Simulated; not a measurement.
## The complex V_C-V_C in C (Fd-3m) at charge −2

Aim: the structure, spin and electronic states of V_C-V_C in C (Fd-3m) with charge −2. The model is a cell of 128 host atoms with 2 C taken out.

Method: plane-wave PAW DFT, PBEsol; relaxation and single points of a defect supercell at fixed charge in a uniform background.

## Step 1: The structure

The cell holds 126 atoms: 126 C. Its edges and angles: a = 10.052 Å, b = 10.052 Å, c = 10.052 Å, α = 60.0°, β = 60.0°, γ = 60.0°. It derives from C (space group Fd-3m). Nearest the centre at fractional (0.406, 0.531, 0.531): C54 at 1.94 Å, C53 at 1.94 Å, C84 at 1.94 Å, C83 at 1.94 Å, C77 at 1.94 Å, C60 at 1.94 Å, C76 at 2.63 Å, C55 at 2.63 Å. The cell carries charge −2.

Known beforehand: the electronic dielectric constant, 5.87, and the static one, 5.87, from a response run on this crystal (DFPT, PBEsol) at that run's own cell.

The cell's shortest repeat is 10.1 Å.

The run is spin-polarised, with the moment locked to 2 μB.

## Step 2: Relaxation, PBEsol

Random displacements of about 0.05 Å break the site symmetry at the start, so that the relaxation can reach a distorted minimum if there is one. Forces are taken at one point at (¼, ¼, ¼). The cell holds 2 electrons more than the neutral one, with a uniform background that keeps it neutral on the whole. The moment is locked at 2 μB to get this spin state; other moments, where tried, are runs of their own.

File qm2_M2.relax/input.yaml:

```yaml
crystal:
  lattice:
    - [0.0, 1.77688093, 1.77688093]
    - [1.77688093, 0.0, 1.77688093]
    - [1.77688093, 1.77688093, 0.0]
  atoms:
    - { symbol: C, position: [0.0, 0.0, 0.0] }
    - { symbol: C, position: [0.25, 0.25, 0.25] }
  supercell: [4, 4, 4]
  defects: [{ vacancy: 84 }, { vacancy: 53 }]
total_charge: -2
basis:
  ecutwfc: 420
  xc_grid: 2
hamiltonian:
  xc: pbesol
  pseudopotentials: { kind: paw, paw: { folder: soft_1 }, xc_functional: pbe }
kpoints:
  mp_grid: { grid: [1, 1, 1], shift: [0.25, 0.25, 0.25] }
magnetization:
  spin_polarized: true
  initial_magnetization: 2
  spin_locking: { lock_magnetization: hard }
scf:
  occupations: { method: fixed }
  max_iter: 60
output:
  forces: true
  charged_corrections:
    epsilon: 5.87
    static_epsilon: 5.87
    defect_position: [0.40625, 0.53125, 0.53125]
relax:
  f_tol: 0.02
  max_steps: 80
  random_displacement: { amplitude: 0.05, seed: 42 }
checkpoint:
  write: "../qm2_M2.relax.run"
  compress: false
  write_wavefunctions: true
  write_every: 100000
```

The run is started by

```
$ dft run input.yaml --threads 4 --pin off --max-ram 15073MiB --backend cpu --events-out ev --progress --plain --runs-dir out
```

Numbers of over 12 decimals in the logs are rounded to 6 here.

The log of the run:

```text
[... repeated set-up lines and file paths are left out, and long positions are rounded to six places ...]
Engine: dft, aarch64-unknown-linux-gnu
Pseudopotentials: kind: paw
Pseudopotential: C, paw, valence charge 4, recommended cutoff 420 eV (normal), soft_1/C.paw
Functional definition: PBEsol
  exchange = pbesol_x
  correlation = pbesol_c
Crystal: 126 atoms, lattice volume = 718.100 Å³
Basis set: ecut = 420 eV, 14163 PW (Γ), exchange–correlation on 144×144×144 points (8 copies of the dense FFT grid, shifted against one another)
Bands: 380, of which v1, the nominal top of the filled ones, is band 253 counted from 1 (252 counted from 0)
Symmetry: 1 space group operations
k-points: 1
Non-local potential: C, projectors of the file, l = 0: 2, l = 1: 2, l = 2: 1
PAW form: soft (Blöchl's): semilocal exchange-correlation on the pseudo side does not see the compensation charge
PAW frozen core: C, regenerated for the run's functional, and the local potential with it (the file was generated under x = pbe(κ = 0.804, μ = 0.219515), c = pbe(β = 0.066725))
PAW one-centre angular grid: C, 110 points (default); XC on 64 Gauss nodes
Initial density: superposition of atomic densities (chi_scale 0.1, normalization cell)
Starting moments: Σ|m| = 2 μB on 126 of 126 sites
Initial wavefunctions: pseudopotential atomic-orbital guess
Functional: x = pbesol(κ = 0.804, μ = 0.123457), c = pbesol(β = 0.046)
SCF iter   1: F=—  HF=-31065.655928 eV  |F-HF|=—  |Δ(HF+E_count)|=         —  Δρ=6.92e-2 (↑6.92e-2 ↓6.87e-2)  dr2=9.63e1  dr2_m=3.29e-1  M=2.000 μB ∫|m|=2.003 μB  β_m=0.30  ethr=3.10e-3  ⟨swp⟩=5.0  Hψ=2570  notcnv=0  defer=242
preconditioner: auto → Resta (q_TF=auto, 2.574 Å⁻¹)  ε∞=4.3  [insulator: Δε(μ)=0.213 eV  Ē_g=17.079 eV  n_scr=180 (ndim 8)  ℏωp=31.2 eV  f_vac=0.000  ε∞_Penn≈4.3]
spin=Collinear: Resta preconditioning applied to the charge; magnetization (m = ρ↑ − ρ↓) channel mixes plain (no charge-response kernel on spin).
SCF iter   2: F=—  HF=-31048.620472 eV  |F-HF|=—  |Δ(HF+E_count)|=    1.70e1  Δρ=5.03e-2 (↑5.01e-2 ↓5.03e-2)  dr2=5.09e1  dr2_m=3.17e-1  M=2.000 μB ∫|m|=2.014 μB  β_m=0.65  ethr=3.10e-3  ⟨swp⟩=3.0  Hψ=1290  notcnv=0  defer=246
SCF iter   3: F=—  HF=-31031.657446 eV  |F-HF|=—  |Δ(HF+E_count)|=    1.70e1  Δρ=2.14e-2 (↑1.38e-2 ↓2.14e-2)  dr2=1.23e1  dr2_m=2.84e-1  M=2.000 μB ∫|m|=2.176 μB  β_m=0.53  ethr=3.10e-3  ⟨swp⟩=3.0  Hψ=1040  notcnv=0  defer=250
SCF iter   4: F=—  HF=-31029.710763 eV  |F-HF|=—  |Δ(HF+E_count)|=    1.95e0  Δρ=9.15e-3 (↑5.06e-3 ↓9.15e-3)  dr2=1.56e0  dr2_m=6.59e-2  M=2.000 μB ∫|m|=2.172 μB  β_m=0.57  ethr=2.42e-3  ⟨swp⟩=3.0  Hψ=795  notcnv=0  defer=249
SCF iter   5: F=—  HF=-31029.581629 eV  |F-HF|=—  |Δ(HF+E_count)|=   1.29e-1  Δρ=4.09e-3 (↑3.14e-3 ↓4.09e-3)  dr2=4.00e-1  dr2_m=8.40e-3  M=2.000 μB ∫|m|=2.189 μB  β_m=0.71  ethr=3.08e-4  ⟨swp⟩=3.0  Hψ=604  notcnv=0  defer=250
SCF iter   6: F=—  HF=-31029.645418 eV  |F-HF|=—  |Δ(HF+E_count)|=   6.38e-2  Δρ=3.58e-3 (↑2.40e-3 ↓3.58e-3)  dr2=4.02e-1  dr2_m=4.99e-3  M=2.000 μB ∫|m|=2.239 μB  β_m=0.73  ethr=7.90e-5  ⟨swp⟩=3.5  Hψ=1035  notcnv=0  defer=250
SCF iter   7: F=—  HF=-31029.614542 eV  |F-HF|=—  |Δ(HF+E_count)|=   3.09e-2  Δρ=1.38e-3 (↑7.06e-4 ↓1.38e-3)  dr2=3.56e-2  dr2_m=2.33e-3  M=2.000 μB ∫|m|=2.203 μB  β_m=0.63  ethr=7.90e-5  ⟨swp⟩=2.5  Hψ=532  notcnv=0  defer=250
SCF iter   8: F=—  HF=-31029.610439 eV  |F-HF|=—  |Δ(HF+E_count)|=   4.10e-3  Δρ=7.43e-4 (↑2.42e-4 ↓7.43e-4)  dr2=5.69e-3  dr2_m=1.03e-3  M=2.000 μB ∫|m|=2.207 μB  β_m=0.81  ethr=7.04e-6  ⟨swp⟩=3.0  Hψ=609  notcnv=0  defer=250
SCF iter   9: F=—  HF=-31029.609814 eV  |F-HF|=—  |Δ(HF+E_count)|=   6.25e-4  Δρ=3.66e-4 (↑1.77e-4 ↓3.66e-4)  dr2=1.19e-3  dr2_m=3.51e-4  M=2.000 μB ∫|m|=2.212 μB  β_m=0.91  ethr=1.12e-6  ⟨swp⟩=2.5  Hψ=860  notcnv=0  defer=248
SCF iter  10: F=—  HF=-31029.610186 eV  |F-HF|=—  |Δ(HF+E_count)|=   3.72e-4  Δρ=2.97e-4 (↑6.35e-5 ↓2.97e-4)  dr2=1.15e-3  dr2_m=1.43e-4  M=2.000 μB ∫|m|=2.223 μB  β_m=0.91  ethr=2.34e-7  ⟨swp⟩=3.0  Hψ=956  notcnv=0  defer=249
SCF iter  11: F=—  HF=-31029.610313 eV  |F-HF|=—  |Δ(HF+E_count)|=   1.26e-4  Δρ=1.68e-4 (↑7.89e-5 ↓1.68e-4)  dr2=3.55e-4  dr2_m=6.35e-5  M=2.000 μB ∫|m|=2.232 μB  β_m=0.95  ethr=2.27e-7  ⟨swp⟩=3.0  Hψ=1002  notcnv=0  defer=249
SCF iter  12: F=—  HF=-31029.610454 eV  |F-HF|=—  |Δ(HF+E_count)|=   1.42e-4  Δρ=9.67e-5 (↑7.59e-5 ↓9.67e-5)  dr2=1.02e-4  dr2_m=3.44e-5  M=2.000 μB ∫|m|=2.242 μB  β_m=0.97  ethr=7.01e-8  ⟨swp⟩=3.0  Hψ=1026  notcnv=0  defer=249
SCF iter  13: F=—  HF=-31029.610578 eV  |F-HF|=—  |Δ(HF+E_count)|=   1.24e-4  Δρ=8.01e-5 (↑7.01e-5 ↓8.01e-5)  dr2=5.56e-5  dr2_m=2.91e-5  M=2.000 μB ∫|m|=2.259 μB  β_m=0.98  ethr=2.01e-8  ⟨swp⟩=3.0  Hψ=1069  notcnv=0  defer=250
SCF iter  14: F=—  HF=-31029.610647 eV  |F-HF|=—  |Δ(HF+E_count)|=   6.87e-5  Δρ=7.24e-5 (↑7.24e-5 ↓4.13e-5)  dr2=2.54e-5  dr2_m=1.96e-5  M=2.000 μB ∫|m|=2.270 μB  β_m=0.78  ethr=1.10e-8  ⟨swp⟩=3.0  Hψ=1030  notcnv=0  defer=250
SCF iter  15: F=—  HF=-31029.610748 eV  |F-HF|=—  |Δ(HF+E_count)|=   1.01e-4  Δρ=4.98e-5 (↑4.98e-5 ↓4.79e-5)  dr2=3.65e-6  dr2_m=1.50e-5  M=2.000 μB ∫|m|=2.291 μB  β_m=1.00  ethr=1.98e-9  ⟨swp⟩=2.0  Hψ=2262  notcnv=0
SCF iter  16: F=—  HF=-31029.610844 eV  |F-HF|=—  |Δ(HF+E_count)|=   9.58e-5  Δρ=4.30e-5 (↑4.30e-5 ↓3.61e-5)  dr2=5.89e-6  dr2_m=9.58e-6  M=2.000 μB ∫|m|=2.318 μB  β_m=0.31  ethr=7.22e-10  ⟨swp⟩=5.0  Hψ=2204  notcnv=0
SCF iter  17: F=—  HF=-31029.610894 eV  |F-HF|=—  |Δ(HF+E_count)|=   5.01e-5  Δρ=2.96e-5 (↑2.96e-5 ↓2.00e-5)  dr2=3.45e-6  dr2_m=3.68e-6  M=2.000 μB ∫|m|=2.337 μB  β_m=0.65  ethr=7.22e-10  ⟨swp⟩=5.0  Hψ=2171  notcnv=0
SCF iter  18: F=—  HF=-31029.610933 eV  |F-HF|=—  |Δ(HF+E_count)|=   3.97e-5  Δρ=1.24e-5 (↑1.24e-5 ↓8.37e-6)  dr2=1.72e-6  dr2_m=4.84e-7  M=2.000 μB ∫|m|=2.377 μB  β_m=0.82  ethr=6.81e-10  ⟨swp⟩=6.0  Hψ=2313  notcnv=0
SCF iter  19: F=-31029.610934 eV  HF=-31029.610935 eV  |F-HF|=1.06e-6  |Δ(HF+E_count)|=   1.42e-6  Δρ=8.50e-6 (↑5.29e-6 ↓8.50e-6)  dr2=1.42e-6  dr2_m=1.25e-7  M=2.000 μB ∫|m|=2.373 μB  ethr=3.40e-10  ⟨swp⟩=4.0  Hψ=1748  notcnv=0
SCF 1 converged in 19 iterations: F = -31029.610934 eV  dr2 = 1.42e-6
  greatest PAW one-centre occupation: 0.682 electrons in one spin orbital (limit 2), on the C atom at site 83 (counted from 0), in its partial waves of l = 0
relax step   1: F+E_penalty+E_count = -31029.61093365 eV  Δ(F+E_penalty+E_count) = +0.000e0 eV  max|allowed force component| = 3.288e0 eV/Å  Δτ_max = 0.0000 Å  (19 SCF iters, dr2 threshold 1.00e-5 eV, accepted)
[... the SCF cycles and remarks between the steps are left out from here to the last step ...]
[...]
SCF iter   6: F=—  HF=-31037.449602 eV  |F-HF|=—  |Δ(HF+E_count)|=   1.72e-6  Δρ=1.36e-5 (↑9.74e-6 ↓1.36e-5)  dr2=4.71e-7  dr2_m=8.40e-7  M=2.000 μB ∫|m|=2.203 μB  β_m=0.82  ethr=7.88e-10  ⟨swp⟩=3.0  Hψ=938  notcnv=0  defer=238
SCF iter   7: F=—  HF=-31037.449604 eV  |F-HF|=—  |Δ(HF+E_count)|=   2.77e-6  Δρ=5.54e-6 (↑4.86e-6 ↓5.54e-6)  dr2=3.31e-7  dr2_m=1.24e-7  M=2.000 μB ∫|m|=2.203 μB  β_m=0.84  ethr=9.31e-11  ⟨swp⟩=4.0  Hψ=1163  notcnv=0  defer=238
SCF iter   8: F=—  HF=-31037.449605 eV  |F-HF|=—  |Δ(HF+E_count)|=   3.42e-7  Δρ=3.69e-6 (↑2.79e-6 ↓3.69e-6)  dr2=1.57e-7  dr2_m=4.63e-8  M=2.000 μB ∫|m|=2.203 μB  β_m=0.85  ethr=6.53e-11  ⟨swp⟩=3.0  Hψ=1030  notcnv=0  defer=238
iter 9 did not close the SCF: its close was put off for a magnetic moment that had not settled (scf_convergence_deferred on its scf_iter line)
SCF iter   9: F=-31037.449605 eV  HF=-31037.449605 eV  |F-HF|=2.42e-8  |Δ(HF+E_count)|=   7.68e-8  Δρ=2.57e-6 (↑2.30e-6 ↓2.57e-6)  dr2=1.13e-8  dr2_m=3.71e-8  M=2.000 μB ∫|m|=2.203 μB  β_m=0.93  ethr=1.98e-11  ⟨swp⟩=4.0  Hψ=1799  notcnv=0
iter 10 did not close the SCF: its close was put off for a magnetic moment that had not settled (scf_convergence_deferred on its scf_iter line)
SCF iter  10: F=-31037.449605 eV  HF=-31037.449605 eV  |F-HF|=2.55e-8  |Δ(HF+E_count)|=   7.38e-8  Δρ=2.49e-6 (↑2.11e-6 ↓2.49e-6)  dr2=5.83e-9  dr2_m=3.42e-8  M=2.000 μB ∫|m|=2.203 μB  β_m=0.96  ethr=2.22e-12  ⟨swp⟩=1.0  Hψ=1826  notcnv=0
iter 11 did not close the SCF: its close was put off for a magnetic moment that had not settled (scf_convergence_deferred on its scf_iter line)
SCF iter  11: F=-31037.449605 eV  HF=-31037.449605 eV  |F-HF|=2.34e-8  |Δ(HF+E_count)|=   1.24e-7  Δρ=2.23e-6 (↑1.97e-6 ↓2.23e-6)  dr2=2.53e-9  dr2_m=2.88e-8  M=2.000 μB ∫|m|=2.203 μB  β_m=0.98  ethr=1.15e-12  ⟨swp⟩=1.0  Hψ=2201  notcnv=0
iter 12 did not close the SCF: its close was put off for a magnetic moment that had not settled (scf_convergence_deferred on its scf_iter line)
SCF iter  12: F=-31037.449605 eV  HF=-31037.449605 eV  |F-HF|=5.92e-9  |Δ(HF+E_count)|=   3.16e-7  Δρ=1.67e-6 (↑1.60e-6 ↓1.67e-6)  dr2=9.87e-9  dr2_m=1.61e-8  M=2.000 μB ∫|m|=2.203 μB  β_m=0.99  ethr=1.00e-12  ⟨swp⟩=1.0  Hψ=2513  notcnv=0
iter 13 did not close the SCF: its close was put off for a magnetic moment that had not settled (scf_convergence_deferred on its scf_iter line)
SCF iter  13: F=-31037.449606 eV  HF=-31037.449606 eV  |F-HF|=2.13e-8  |Δ(HF+E_count)|=   3.30e-7  Δρ=1.46e-6 (↑7.61e-7 ↓1.46e-6)  dr2=2.99e-8  dr2_m=4.78e-9  M=2.000 μB ∫|m|=2.203 μB  β_m=1.00  ethr=1.00e-12  ⟨swp⟩=1.0  Hψ=2721  notcnv=0
SCF iter  14: F=-31037.449606 eV  HF=-31037.449606 eV  |F-HF|=1.95e-9  |Δ(HF+E_count)|=   4.59e-8  Δρ=5.49e-7 (↑4.70e-7 ↓5.49e-7)  dr2=3.52e-9  dr2_m=1.16e-9  M=2.000 μB ∫|m|=2.203 μB  ethr=1.00e-12  ⟨swp⟩=1.0  Hψ=2492  notcnv=0
SCF 7 converged in 14 iterations: F = -31037.449606 eV  dr2 = 3.52e-9
relax step   7: F+E_penalty+E_count = -31037.44960572 eV  Δ(F+E_penalty+E_count) = -7.890e-4 eV  max|allowed force component| = 9.157e-3 eV/Å  Δτ_max = 0.0026 Å  (14 SCF iters, accepted)
NSCF: frozen V_eff on 1 k-points
the band table was solved once a step of the walk had ended and its energy, with any forces and stress, was formed, with the checks that follow a solve (3744 applications of the Hamiltonian). They found nothing against the state; [...]
SCF converged after 14 iterations
Stability checked in part: among states of this total moment the steps that led to this state did not find it unstable. No probe was made; neither looks for a lower state of another moment (fixed_total_moment; see scf.lower_state_search)
Magnetization: 2.0000 μB (254.0000 up, 252.0000 down)
Absolute magnetization: 2.2045 μB (∫|ρ↑−ρ↓|, with the PAW one-centre terms)
Spin contamination: 0.0062 ħ² per cell (⟨S²⟩ above its minimum at these occupations)
Per-site moments (μB) at R_I (Å): [(0.000401638, 0.634949), (0.000230265, 0.634883), (0.001124, 0.634653), [... 123 left out ...]
Free energy (F): -31037.449606 eV
Harris-Foulkes:  -31037.449606 eV  (|F-HF|=1.95e-9)
Internal energy: -31037.449606 eV  (E = F + TS)
E sigma→0 (E₀):  -31037.449606 eV
Fermi energy:    15.239434 (↑ 15.239434, ↓ 15.232839) eV
--- Per-component energies (eV) ---
  E_band       = 2132.059435
  E_kinetic    = 11389.231664
  E_local      = -7480.919499  (includes V_loc(G=0)·N_el)
  E_nonlocal   = 2903.581090
  E_hartree    = 1870.754794
  E_xc         = -5998.340276
  E_vxc        = -7432.412996  (∫ρ·V_xc dr)
  E_paw        = -12109.989128  (= ΣΔE_a)
  E_vpaw       = -988.932801  (= ΣTr[D̂ρ^β])
  E_aug_tail   = 0.002569  (compensation charges beyond the density's cutoff)
  E_ewald      = -21614.429482
  E_core_change = 2.658661  (= ΣΔE_core)
  E_smearing   = -0.000000  (= −TS)
  E_closure    = -0.000000  (closes the sum)
  E_deformation_potential = -42.935032  (in the stress; not in F)
  Σ components = -31037.449606   (vs F -31037.449606, Δ=0.00e0)
--- Forces (eV/Å), atoms counted from 1 ---
  atom   1  C      0.00062932    -0.00078972     0.00080600
  atom   2  C     -0.00066094     0.00061960    -0.00187808
  [... 50 atoms left out ...]
  atom  53  C      0.00285255     0.00436301    -0.00291636
  atom  54  C     -0.00855902    -0.00307985     0.00298722
  [... 5 atoms left out ...]
  atom  60  C      0.00413028    -0.00036902     0.00545677
  [... 16 atoms left out ...]
  atom  77  C     -0.00322396     0.00185200    -0.00915679
  atom  78  C      0.00090980    -0.00085047     0.00491284
  [... 4 atoms left out ...]
  atom  83  C      0.00805412     0.00333442    -0.00107581
  atom  84  C     -0.00400695    -0.00281507     0.00130242
  atom  85  C     -0.00146660    -0.00246677    -0.00550377
  [... 3 atoms left out ...]
  atom  89  C     -0.00221964    -0.00062519     0.00316227
  [... 1 atom left out ...]
  atom  91  C      0.00255428    -0.00113646     0.00530288
  [... 35 atoms left out ...]
  max |Σ_I F_I| component: 4.25e-6 eV/Å
--- Charged-cell corrections in eV (Makov–Payne, q = -2.000 e, ε = 5.870) ---
  F (periodic)     = -31037.449606  (uncorrected; the corrections below are reported, never added to it)
  E_corr1          = +1.582420  (monopole, q²α_M/2εL)
  F Makov-Payne    = -31035.867186  (F + E_corr1; no measured alignment; for a localised charge, not one spread in a band: unchecked)
  no potential alignment in this run, which stands beside a crystal: run the host's input off dft write-host-input, and read the two finished runs by dft place-levels (neither reads a slab, a wire or a sheet, whose cell leaves a vacuum)
--- Band table (eV) ---
  k-point 0 ↑: bands = ["-8.3982", "-7.5226", "-6.9948", "-6.9763", [... 372 left out ...] "24.0069", "24.0386", "24.0943", "24.1248"]
  k-point 0 ↓: bands = ["-8.3873", "-7.5134", "-6.9867", "-6.9689", [... 372 left out ...] "24.0256", "24.0587", "24.1213", "24.1371"]
--- Relaxed structure (7 steps of the walk, 6 accepted, 0 SCFs on fresh bases) ---
  F+E_penalty+E_count = -31037.44960572 eV   max|allowed force component| = 9.157e-3 eV/Å
  atoms:
    - { symbol: C, position: [0.000762, -0.000218, -0.000485] }
    - { symbol: C, position: [0.063258, 0.062433, 0.062145] }
    [... 50 atoms left out ...]
    - { symbol: C, position: [0.246476, 0.495992, 0.495610] }
    - { symbol: C, position: [0.248625, 0.496027, 0.757999] }
    [... 5 atoms left out ...]
    - { symbol: C, position: [0.248628, 0.758142, 0.495750] }
    [... 16 atoms left out ...]
    - { symbol: C, position: [0.565347, 0.304109, 0.565928] }
    - { symbol: C, position: [0.500421, 0.251157, 0.748104] }
    [... 4 atoms left out ...]
    - { symbol: C, position: [0.565336, 0.566206, 0.303704] }
    - { symbol: C, position: [0.567495, 0.566242, 0.566099] }
    - { symbol: C, position: [0.501059, 0.500172, 0.747457] }
    [... 3 atoms left out ...]
    - { symbol: C, position: [0.500402, 0.748353, 0.250893] }
    [... 1 atom left out ...]
    - { symbol: C, position: [0.501045, 0.747619, 0.499938] }
    [... 35 atoms left out ...]
```

It took 6.9 min on 4 threads of Arm Neoverse V2, shared host; peak memory 3.2 GiB; 27 min of CPU time.

Step by step:

```csv
step,energy less that of the first step (eV),largest force component (eV/Å)
1,0.0000,3.2879
2,-6.2462,1.8707
3,-7.8242,0.2144
4,-7.4706,1.7011
5,-7.8374,0.0415
6,-7.8379,0.0528
7,-7.8387,0.0092
```

Relaxation step 4 was tried and not accepted.

The atoms that moved most (Å, from the sites as typed, ahead of the random displacement, the mean shift of all atoms taken out):

```
atom      dx      dy      dz  length
 C84   0.056   0.059   0.058   0.100
 C53  -0.056  -0.059  -0.058   0.100
 C54   0.032   0.045  -0.042   0.070
 C83  -0.032  -0.045   0.042   0.070
 C60   0.031  -0.042   0.044   0.069
 C77  -0.031   0.042  -0.044   0.068
C113   0.023  -0.014  -0.020   0.034
 C24  -0.023   0.014   0.020   0.034
```

The largest force component ends at 0.0092 eV/Å, within the tolerance of 0.02 eV/Å. The energy fell by 7.84 eV, counted from the randomly displaced start.

The atoms nearest to the centre after the run:

```csv
atom,distance (Å)
C54,1.993
C60,1.994
C77,2.000
C83,2.003
C53,2.026
C84,2.033
C55,2.600
C61,2.601
C76,2.604
C82,2.606
C46,2.608
C52,2.610
C48,2.611
C85,2.612
C91,2.612
C59,2.614
```

(Part 1 of 2 ends here.)

[Logs are printed without paths, hosts, clocks, repeated set-up lines and the standing remarks that a program may print on its own settings, such as how far it seeks lower states.]

[Hosts, paths, dates, database ids (printed as entryN), source tags and the programs' standing remarks are cut or masked in the printed files.]

[A defect's name tells the site on which it was built; relaxed atoms can leave that site.]

[For some hosts the program warned that the k-mesh of the response run may be too coarse for force constants and the static dielectric constant; such warnings are not shown here.]
